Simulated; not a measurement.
Consider EuAl2Ge2, space group P-3m1.

The structure is trigonal, space group P-3m1 (No. 164). Conventional cell: a = 4.214 Å, b = 4.214 Å, c = 7.320 Å, α = 90.00°, β = 90.00°, γ = 120.00°. Nearest to Eu lie 6 Ge at 3.13 Å. Nearest to Al lie 4 Ge at 2.53 to 2.71 Å. Ge has 4 Al at 2.53 to 2.71 Å and 3 Eu at 3.13 Å nearest. Farther neighbours are not listed.

```cif
data_structure
_symmetry_space_group_name_H-M 'P 1'
_symmetry_Int_Tables_number 1
_cell_length_a 4.2140
_cell_length_b 4.2140
_cell_length_c 7.3200
_cell_angle_alpha 90.000
_cell_angle_beta 90.000
_cell_angle_gamma 120.000
_cell_volume 112.57
loop_
_atom_site_label
_atom_site_type_symbol
_atom_site_fract_x
_atom_site_fract_y
_atom_site_fract_z
_atom_site_occupancy
Eu1 Eu 0.00000 0.00000 0.00000 1
Al2 Al 0.33333 0.66667 0.63830 1
Al3 Al 0.66667 0.33333 0.36170 1
Ge4 Ge 0.33333 0.66667 0.26840 1
Ge5 Ge 0.66667 0.33333 0.73160 1
```

Level of theory: PBE with U = 6 eV on Eu f; plane-wave spin-polarised DFT, collinear, default PAW files, self-consistent single point. Run with cutoff 420 eV, 10×10×6 k-mesh, Fermi-Dirac occupations, smearing width 0.05 eV, search for lower states off, initial order ferro +, supercell matrix ([1, 0, 0], [0, 1, 0], [0, 0, 1]), start orbitals atoms, starting moments 7 0 0 0 0 μB. The run is spin-polarised. Functional: PBE with U = 6 eV on Eu f. The cell is a database entry; whether it is the phase that this substance takes at low temperature was not checked, so the results belong to this structure alone. The program's own search for lower states was off in the run that this rests on. The 4f shell is half filled, so it carries no orbital moment to first order.

Give the site moment at this level of theory.

By Hund's rule a half-filled 4f shell holds seven parallel spins, so Eu carries about 7 μB. The site moments add up to 6.83 μB, near the cell's 7.02 μB; the rest lies between the atoms. Symmetry leaves 3 kinds of site among the 5 atoms, and equivalent atoms carry values of equal size. Of the site moment by atom, the largest in size is 6.90 μB, on Eu1.

Site moment by atom:

| atom | site moment (μB) |
| --- | --- |
| Eu1 | 6.90 |
| Al2 | -0.01 |
| Al3 | -0.01 |
| Ge4 | -0.02 |
| Ge5 | -0.02 |

Measured cost: 20 s on 4 threads of Arm Neoverse V1, shared host (SCF, PBE+U, spin-polarised, EuAl2Ge2, 5 atoms, k-mesh 10×10×6, cutoff 420 eV).

[Logs and program files are shortened in this print: banners, set-up blocks, solver, clock and traceback lines can be left out without a mark of their own.]

[Logs are printed without paths, hosts, clocks, repeated set-up lines and the standing remarks that a program may print on its own settings, such as how far it seeks lower states.]

[Hosts, paths, dates, database ids (printed as entryN), source tags and the programs' standing remarks are cut or masked in the printed files.]

[Where a cell is said to come from a database of computed structures, the database is the Materials Project.]
